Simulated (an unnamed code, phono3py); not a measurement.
# Heat carried by phonons in AlAs (F-43m), part 3 of 3

Aim: the lattice thermal conductivity of AlAs against temperature, and which phonons carry it.

What experiment has found for this phase:
- thermal conductivity 98 W/m/K near room temperature (given in “Combining the AFLOW GIBBS and Elastic Libraries to efficiently and robustly screen thermo-mechanical properties of solids”, 2017, arXiv:1611.05714)

unnamed code; DFT LDA, scalar-relativistic, plane waves, PAW.

So far, κ at 300 K (relaxation time) (W/m/K): step 6 (a cheap rung, third order supercell 2×2×2, atoms in the …) 51.2. Also highest frequency (cm⁻¹): step 6 395. The relaxed cell has a = 5.629 Å (conventional setting).

**7. A cheap rung, third order supercell 3×3×3, atoms in the supercell 54**

A small supercell and a short cutoff cost little, and show how far such settings carry.

The input, input.yaml:

```yaml
crystal:
  lattice:
    - [0.0, 2.8145444998, 2.8145444998]
    - [2.8145444998, 0.0, 2.8145444998]
    - [2.8145444998, 2.8145444998, 0.0]
  atoms:
    - { symbol: Al, position: [0.0, 0.0, 0.0] }
    - { symbol: As, position: [0.25, 0.25, 0.25] }
kpoints:
  mp_grid: { grid: [6, 6, 6] }
hamiltonian:
  xc: lda
scf:
  occupations: { method: fixed }
output:
  eigenvalues: true
phonons:
  method: fd
  dielectric: true
  qmesh: [6, 6, 6]
  temperatures: { t_max: 1000, t_step: 50 }
  qpath:
    path:
      - [[0.0, 0.0, 0.0], [-0.5, -0.5, 0.0], [-0.375, -0.375, 0.25]]
      - [[-0.375, 0.0, 0.375], [0.0, 0.0, 0.0], [0.0, 0.0, 0.5], [-0.5, -0.25, 0.25], [-0.5, -0.5, 0.0]]
    npoints: 10
  third_order: { supercell: [3, 3, 3], pair_cutoff: 2.587 }
  lattice_thermal_conductivity:
    qmesh: [19, 19, 19]
    temperatures: [100.0, 150.0, 200.0, 300.0, 400.0, 500.0, 600.0, 800.0]
    isotope_mass_variance: [{ species: Al, variance: 0.0 }, { species: As, variance: 0.0 }]
```

Launch:

```console
> dft run input.yaml --threads 4 --pin off --max-ram 16384MiB --backend cpu --events-out ev --progress --plain --runs-dir out
```

Numbers of over 12 decimals in the logs are rounded to 6 here.

Log:

```text
[...]
Warning: phonons.third_order: as it is cut ahead of every solve, the batch solves 29 displaced supercells where 21 would do. It runs under 24 of the 648 operations that the crystal's space group holds on the batch's supercell: the run's FFT boxes carry no more. The force constants lose no accuracy. For the smaller batch, try basis.xc_grid above 1 where it is 1, a denser FFT box (accuracy: high where it is lower, or a larger basis.ecutrho_ratio), or the same crystal shifted so that one of its atoms lies at the cell's origin: each can bring back operations that the batch needs, and none is sure to; [rest of the remark cut]
[...]
Crystal: 12 atoms, lattice volume = 267.550 Å³
Basis set: ecut = 420 eV, 5227 PW (Γ), FFT grids on a1, −a1+a2+a3, −a1+a3
Bands: 66, of which v1, the nominal top of the filled ones, is band 54 counted from 1 (53 counted from 0)
Symmetry: 12 space group operations
k-points: 16 of 36 (time reversal used)
[...]
SCF iter   1: F=—  HF=-31724.871158 eV  |F-HF|=—  |Δ(HF+E_count)|=         —  Δρ=5.29e-8  dr2=6.60e-12  ethr=1.00e-12  ⟨swp⟩=3.0  Hψ=2699  notcnv=0
[...]
SCF iter   2: F=-31724.871158 eV  HF=-31724.871158 eV  |F-HF|=0.00e0  |Δ(HF+E_count)|=  1.09e-11  Δρ=2.93e-8  dr2=2.02e-12  ethr=1.00e-12  ⟨swp⟩=3.0  Hψ=2736  notcnv=0
SCF 1 converged in 2 iterations: F = -31724.871158 eV  dr2 = 2.02e-12
[...]
Crystal: 2 atoms, lattice volume = 44.592 Å³
Basis set: ecut = 420 eV, 893 PW (Γ), exchange–correlation on 54×54×54 points (8 copies of the dense FFT grid, shifted against one another)
Bands: 13, of which v1, the nominal top of the filled ones, is band 9 counted from 1 (8 counted from 0)
Symmetry: 24 space group operations
k-points: 46 of 216 (irreducible under 4 space group operations, time reversal used)
[...]
SCF iter   3: F=-5287.478527 eV  HF=-5287.478527 eV  |F-HF|=2.18e-11  |Δ(HF+E_count)|=  4.09e-11  Δρ=2.41e-7  dr2=2.94e-11  ethr=1.00e-12  ⟨swp⟩=3.5  Hψ=2449  notcnv=0
SCF 2 converged in 3 iterations: F = -5287.478527 eV  dr2 = 2.94e-11
[...]
Bands: 10, of which v1, the nominal top of the filled ones, is band 9 counted from 1 (8 counted from 0)
k-points: 60
[...]
Eigensolver: Dense (60 Hₖ)
SCF iter   1: F=—  HF=-5287.490293 eV  |F-HF|=—  |Δ(HF+E_count)|=         —  Δρ=3.46e-4  dr2=8.82e-5  ethr=1.00e-1
[...]
SCF iter   4: F=-5287.490264 eV  HF=-5287.490264 eV  |F-HF|=1.01e-9  |Δ(HF+E_count)|=   1.35e-7  Δρ=6.41e-6  dr2=1.20e-8  ethr=5.28e-9
SCF 1 converged in 4 iterations: F = -5287.490264 eV  dr2 = 1.20e-8
[...]
Symmetry: 2 space group operations
[...]
SCF iter   7: F=-31724.871122 eV  HF=-31724.871122 eV  |F-HF|=0.00e0  |Δ(HF+E_count)|=  2.91e-11  Δρ=2.89e-8  dr2=4.23e-12  ethr=1.00e-12  ⟨swp⟩=4.8  Hψ=4232  notcnv=0
SCF 2 converged in 7 iterations: F = -31724.871122 eV  dr2 = 4.23e-12
[...]
SCF iter   3: F=-31724.871122 eV  HF=-31724.871122 eV  |F-HF|=3.64e-12  |Δ(HF+E_count)|=    0.00e0  Δρ=1.22e-8  dr2=6.02e-13  ethr=1.00e-12  ⟨swp⟩=4.1  Hψ=4103  notcnv=0
SCF 3 converged in 3 iterations: F = -31724.871122 eV  dr2 = 6.02e-13
Symmetry: 1 space group operations
k-points: 20 of 36 (time reversal used)
[...]
SCF iter   7: F=-31724.871128 eV  HF=-31724.871128 eV  |F-HF|=7.28e-12  |Δ(HF+E_count)|=  7.28e-12  Δρ=3.10e-8  dr2=4.37e-12  ethr=1.00e-12  ⟨swp⟩=4.7  Hψ=5301  notcnv=0
SCF 4 converged in 7 iterations: F = -31724.871128 eV  dr2 = 4.37e-12
[...]
SCF iter   3: F=-31724.871128 eV  HF=-31724.871128 eV  |F-HF|=3.64e-12  |Δ(HF+E_count)|=  7.28e-12  Δρ=1.55e-8  dr2=7.65e-13  ethr=1.00e-12  ⟨swp⟩=4.1  Hψ=5197  notcnv=0
SCF 5 converged in 3 iterations: F = -31724.871128 eV  dr2 = 7.65e-13
[...]
SCF iter   7: F=-31724.871123 eV  HF=-31724.871123 eV  |F-HF|=7.28e-12  |Δ(HF+E_count)|=  1.46e-11  Δρ=2.51e-8  dr2=2.51e-12  ethr=1.00e-12  ⟨swp⟩=5.8  Hψ=4140  notcnv=0
SCF 6 converged in 7 iterations: F = -31724.871123 eV  dr2 = 2.51e-12
[...]
SCF 7 converged in 3 iterations: F = -31724.871123 eV  dr2 = 6.07e-13
[...]
SCF 8 converged in 7 iterations: F = -31724.871126 eV  dr2 = 2.59e-12
[...]
SCF 9 converged in 3 iterations: F = -31724.871126 eV  dr2 = 1.02e-12
Basis set: ecut = 420 eV, 5221 PW (Γ), FFT grids on a1, a2, −3a1−3a2+a3
[...]
SCF 10 converged in 2 iterations: F = -31724.871158 eV  dr2 = 1.98e-12
[...]
SCF 11 converged in 7 iterations: F = -31724.871127 eV  dr2 = 3.47e-12
[...]
SCF 12 converged in 3 iterations: F = -31724.871127 eV  dr2 = 1.23e-12
[...]
SCF 13 converged in 7 iterations: F = -31724.871126 eV  dr2 = 2.45e-12
[...]
SCF 14 converged in 3 iterations: F = -31724.871126 eV  dr2 = 1.43e-12
Basis set: ecut = 420 eV, 5235 PW (Γ), FFT grids on a1, a1+a2, 2a1+a3
k-points: 15 of 36 (time reversal used)
[...]
SCF 15 converged in 2 iterations: F = -31724.871159 eV  dr2 = 1.43e-12
[...]
SCF 16 converged in 7 iterations: F = -31724.871129 eV  dr2 = 2.08e-12
[...]
SCF 17 converged in 3 iterations: F = -31724.871129 eV  dr2 = 4.75e-13
[...]
SCF 18 converged in 7 iterations: F = -31724.871128 eV  dr2 = 2.21e-12
[...]
SCF 19 converged in 3 iterations: F = -31724.871128 eV  dr2 = 8.09e-13
[...]
SCF 20 converged in 7 iterations: F = -31724.871126 eV  dr2 = 1.69e-12
[...]
SCF 21 converged in 3 iterations: F = -31724.871126 eV  dr2 = 7.23e-13
[...]
SCF 22 converged in 7 iterations: F = -31724.871126 eV  dr2 = 1.60e-12
[...]
SCF 23 converged in 3 iterations: F = -31724.871126 eV  dr2 = 7.43e-13
Basis set: ecut = 420 eV, 5235 PW (Γ), FFT grids on a1, 2a1+a2−a3, −a1+a3
k-points: 13 of 36 (time reversal used)
[...]
k-points: 12 of 36 (time reversal used)
[...]
Basis set: ecut = 420 eV, 5225 PW (Γ), FFT grids on a1, a2, −3a1+3a2+a3
Symmetry: 48 space group operations
k-points: 10 of 36
[...]
Basis set: ecut = 420 eV, 5285 PW (Γ), FFT grids on a1, a2, −2a1−2a2+a3
Symmetry: 36 space group operations
k-points: 7 of 36 (time reversal used)
[...]
Crystal: 54 atoms, lattice volume = 1203.977 Å³
Basis set: ecut = 420 eV, 23505 PW (Γ)
Bands: 297, of which v1, the nominal top of the filled ones, is band 243 counted from 1 (242 counted from 0)
k-points: 3 of 8
[...]
Symmetry: 6 space group operations
k-points: 4 of 8
[...]
k-points: 6 of 8
[...]
k-points: 8
[...]
SCF 100 converged in 8 iterations: F = -142761.909763 eV  dr2 = 8.47e-11
[...]
SCF 101 converged in 7 iterations: F = -142761.910360 eV  dr2 = 9.85e-10
[...]
SCF iter   7: F=-142761.911575 eV  HF=-142761.911575 eV  |F-HF|=8.73e-11  |Δ(HF+E_count)|=  4.07e-10  Δρ=2.21e-7  dr2=9.89e-10  ethr=1.00e-12  ⟨swp⟩=3.0  Hψ=5943  notcnv=0
SCF 102 converged in 7 iterations: F = -142761.911575 eV  dr2 = 9.89e-10
[...]
SCF iter   7: F=-142761.915266 eV  HF=-142761.915266 eV  |F-HF|=2.91e-11  |Δ(HF+E_count)|=  9.31e-10  Δρ=1.43e-7  dr2=4.04e-10  ethr=1.00e-12  ⟨swp⟩=4.0  Hψ=3569  notcnv=0
SCF 103 converged in 7 iterations: F = -142761.915266 eV  dr2 = 4.04e-10
[...]
SCF iter   8: F=-142761.907364 eV  HF=-142761.907364 eV  |F-HF|=8.73e-11  |Δ(HF+E_count)|=  1.16e-10  Δρ=6.39e-8  dr2=9.43e-11  ethr=1.00e-12  ⟨swp⟩=4.0  Hψ=4946  notcnv=0
SCF 104 converged in 8 iterations: F = -142761.907364 eV  dr2 = 9.43e-11
[...]
SCF iter   7: F=-142761.913935 eV  HF=-142761.913935 eV  |F-HF|=1.75e-10  |Δ(HF+E_count)|=  5.24e-10  Δρ=2.15e-7  dr2=9.09e-10  ethr=1.00e-12  ⟨swp⟩=3.0  Hψ=6336  notcnv=0
SCF 105 converged in 7 iterations: F = -142761.913935 eV  dr2 = 9.09e-10
[...]
SCF iter   7: F=-142761.916250 eV  HF=-142761.916250 eV  |F-HF|=1.16e-10  |Δ(HF+E_count)|=  9.02e-10  Δρ=1.30e-7  dr2=3.28e-10  ethr=1.00e-12  ⟨swp⟩=4.0  Hψ=5280  notcnv=0
SCF 106 converged in 7 iterations: F = -142761.916250 eV  dr2 = 3.28e-10
[...]
SCF iter   8: F=-142761.904657 eV  HF=-142761.904657 eV  |F-HF|=1.16e-10  |Δ(HF+E_count)|=  1.46e-10  Δρ=6.47e-8  dr2=1.09e-10  ethr=1.00e-12  ⟨swp⟩=4.0  Hψ=4905  notcnv=0
SCF 107 converged in 8 iterations: F = -142761.904657 eV  dr2 = 1.09e-10
[...]
SCF iter   8: F=-142761.909512 eV  HF=-142761.909512 eV  |F-HF|=8.73e-11  |Δ(HF+E_count)|=  2.91e-11  Δρ=6.03e-8  dr2=8.44e-11  ethr=1.00e-12  ⟨swp⟩=4.0  Hψ=6542  notcnv=0
SCF 108 converged in 8 iterations: F = -142761.909512 eV  dr2 = 8.44e-11
[...]
SCF iter   7: F=-142761.912023 eV  HF=-142761.912023 eV  |F-HF|=1.75e-10  |Δ(HF+E_count)|=  7.28e-10  Δρ=2.25e-7  dr2=9.96e-10  ethr=1.00e-12  ⟨swp⟩=3.0  Hψ=9066  notcnv=0
SCF 109 converged in 7 iterations: F = -142761.912023 eV  dr2 = 9.96e-10
[...]
SCF iter   7: F=-142761.911351 eV  HF=-142761.911351 eV  |F-HF|=1.46e-10  |Δ(HF+E_count)|=  5.24e-10  Δρ=2.20e-7  dr2=9.70e-10  ethr=1.00e-12  ⟨swp⟩=3.0  Hψ=5992  notcnv=0
SCF 110 converged in 7 iterations: F = -142761.911351 eV  dr2 = 9.70e-10
[...]
SCF iter   8: F=-142761.910247 eV  HF=-142761.910247 eV  |F-HF|=2.04e-10  |Δ(HF+E_count)|=  1.75e-10  Δρ=6.23e-8  dr2=8.69e-11  ethr=1.00e-12  ⟨swp⟩=4.0  Hψ=4920  notcnv=0
SCF 111 converged in 8 iterations: F = -142761.910247 eV  dr2 = 8.69e-11
SCF converged after 2 iterations
Free energy (F): -31724.871158 eV
[...]
Internal energy: -31724.871158 eV  (E = F + TS)
E sigma→0 (E₀):  -31724.871158 eV
Fermi energy:    6.311765 eV
[...]
--- Band table (eV; the first three rows and the last of 16) ---
  k-point 0: bands = [... 50 lower, 5.6425, 6.3118, 6.3118, 6.3118, 7.6301, 8.2912, 8.5212, 8.6208, ... 8 higher]
  k-point 1: bands = [... 50 lower, 5.5151, 5.6425, 5.6425, 5.9708, 8.2138, 8.6208, 8.8227, 9.2184, ... 8 higher]
  k-point 2: bands = [... 50 lower, 6.0460, 6.0460, 6.0460, 6.0460, 8.3064, 8.3064, 8.3897, 8.3897, ... 8 higher]
  k-point 15: bands = [... 50 lower, 4.6330, 4.6330, 5.0321, 5.0321, 9.2184, 9.2184, 9.4048, 9.4048, ... 8 higher]
--- Phonons: 63 displaced members + 10 references (amplitude of the first 0.0025 Å, Σ member SCF iterations 321) ---
  ASR residual: 5.051e-4 → 0.000e0 eV/Å²; symmetrization residual: 3.373e-5 eV/Å²
  largest component of a force at the reference: 3.8e-6 eV/Å
  ASR residual per site (eV/Å²): 5.05e-4 8.82e-5
  Γ frequencies (cm⁻¹): 0.00 0.00 0.00 358.62 358.62 358.62
[...]
ε∞ (high-frequency dielectric tensor):
        9.442740     0.000000    -0.000000
        0.000000     9.442740     0.000000
       -0.000000     0.000000     9.442740
[...]
Born effective charges Z* (e; rows j = field, columns β = displacement):
    site 0:
         2.14806   -0.00000   -0.00000
         0.00000    2.14806    0.00000
        -0.00000    0.00000    2.14806
    site 1:
        -2.14806    0.00000    0.00000
        -0.00000   -2.14806   -0.00000
         0.00000   -0.00000   -2.14806
  Z* charge neutrality: 7.327e-5 e pre-enforcement
[...]
optical modes at Γ without the LO–TO term, one row a degenerate level:
      ω (cm⁻¹)  modes    IR ((D/Å)²/amu)
        358.62      3            16.0987
  optical modes at Γ + LO–TO along q̂ = [1.0000, 0.0000, 0.0000]:
      ω (cm⁻¹)  modes    IR ((D/Å)²/amu)
        358.62      2            10.7325
        394.70      1             5.3662
  optical modes at Γ + LO–TO along q̂ = [0.0000, 1.0000, 0.0000]:
      ω (cm⁻¹)  modes    IR ((D/Å)²/amu)
        358.62      2            10.7325
        394.70      1             5.3662
  optical modes at Γ + LO–TO along q̂ = [0.0000, 0.0000, 1.0000]:
      ω (cm⁻¹)  modes    IR ((D/Å)²/amu)
        358.62      2            10.7325
        394.70      1             5.3662
--- Phonons (by wavevector): 16 wavevectors in 10 supercells ---
  supercell 1 (6 cells, vectors [1, 0, 0], [0, 3, -3], [0, 0, 2] in multiples of the cell's): 8 displaced members by 0.0025 Å; free energy -31724.871158 eV; taken off its force constants: by the sum rule 5.1e-4, by the symmetrisation 3.4e-5 eV/Å²
[...]
q = [0.0000, 0.0000, 0.0000] (star 1, supercell 1; hermiticity 2.71e-17, symmetrization 5.86e-7): -0.00 0.00 0.00 358.62 358.62 358.62
[...]
joined force constants: q→R imaginary residual 5.74e-19
[...]
26 force-constant blocks with the first atom in the home cell, fitted with 10 parameters over 4 symmetry orbits; no atom triplet left out
[...]
100.00          305.4658        292.1849           9          converged          5.280e-1
      150.00          177.4369        168.3700           9          converged          5.427e-1
      200.00          126.3551        119.8051           9          converged          5.494e-1
      300.00           81.3370         77.1777           9          converged          5.547e-1
      400.00           60.3314         57.2817           9          converged          5.568e-1
      500.00           48.0386         45.6272           9          converged          5.578e-1
      600.00           39.9382         37.9420           9          converged          5.584e-1
      800.00           29.8939         28.4070           9          converged          5.589e-1
```

Run time: 28 min. Hardware: 4 threads of Arm Neoverse V1, shared host; peak memory 7.3 GiB; 1.8 h of CPU time.

This step gave:

* zero-point energy: 0.08800 eV/cell
* highest frequency: 395 cm⁻¹
* Debye temperature from the second moment: 491 K
* κ at 300 K (relaxation time): 81.34 W/m/K
* κ at 300 K (full solution): 77.18 W/m/K
* mean free path at half of κ: 244 nm
* share of κ above the three lowest branches: 0.052
* largest relative sum-rule correction: 0.02975

W/m/K. Kappa, by row:

| T (K) | RTA xx | RTA yy | RTA zz | full xx | full yy | full zz | coherence part xx | coherence part yy | coherence part zz | ending | iterations | least Ritz value |
| --- | --- | --- | --- | --- | --- | --- | --- | --- | --- | --- | --- | --- |
| 100 | 305.5 | 305.5 | 305.5 | 292.2 | 292.2 | 292.2 | 0.03232 | 0.03232 | 0.03232 | converged | 9 | 0.528 |
| 150 | 177.4 | 177.4 | 177.4 | 168.4 | 168.4 | 168.4 | 0.05732 | 0.05732 | 0.05732 | converged | 9 | 0.543 |
| 200 | 126.4 | 126.4 | 126.4 | 119.8 | 119.8 | 119.8 | 0.07493 | 0.07493 | 0.07493 | converged | 9 | 0.549 |
| 300 | 81.34 | 81.34 | 81.34 | 77.18 | 77.18 | 77.18 | 0.09121 | 0.09121 | 0.09121 | converged | 9 | 0.555 |
| 400 | 60.33 | 60.33 | 60.33 | 57.28 | 57.28 | 57.28 | 0.09423 | 0.09423 | 0.09423 | converged | 9 | 0.557 |
| 500 | 48.04 | 48.04 | 48.04 | 45.63 | 45.63 | 45.63 | 0.09267 | 0.09267 | 0.09267 | converged | 9 | 0.558 |
| 600 | 39.94 | 39.94 | 39.94 | 37.94 | 37.94 | 37.94 | 0.09002 | 0.09002 | 0.09002 | converged | 9 | 0.558 |
| 800 | 29.89 | 29.89 | 29.89 | 28.41 | 28.41 | 28.41 | 0.08538 | 0.08538 | 0.08538 | converged | 9 | 0.559 |

This rung gives 81.3 W/(m K) at 300 K by relaxation time, but with 54 atoms, 1 neighbour distance inside the cutoff and a 19×19×19 mesh it is a test, not the conductivity of the crystal.

**8. The ladder**

Ladder, by row:

| cells or q mesh | k mesh | pair cutoff | atoms in the supercell | q-mesh of the transport sums | κ at 300 K (relaxation time) (W/m/K) | κ at 300 K (full solution) (W/m/K) | core-minutes |
| --- | --- | --- | --- | --- | --- | --- | --- |
| 2x2x2 | 6x6x6 | 2.587 | 16 | 11×11×11 | 51.2 | 51.49 | 17.2 |
| 6x6x6 | 6x6x6 | 2.587 | 54 | 19×19×19 | 81.34 | 77.18 | 108.8 |

**9. What came out**

| Property | Result |
| --- | --- |
| conductivity | not obtained on sound settings |

No conductivity was obtained: no run with a large enough supercell and cutoff finished.

[Logs are printed without paths, hosts, clocks, repeated set-up lines and the standing remarks that a program may print on its own settings, such as how far it seeks lower states.]

[Hosts, paths, dates, database ids (printed as entryN), source tags and the programs' standing remarks are cut or masked in the printed files.]

[A step with changed settings may run another functional than the one named; its input shows which.]
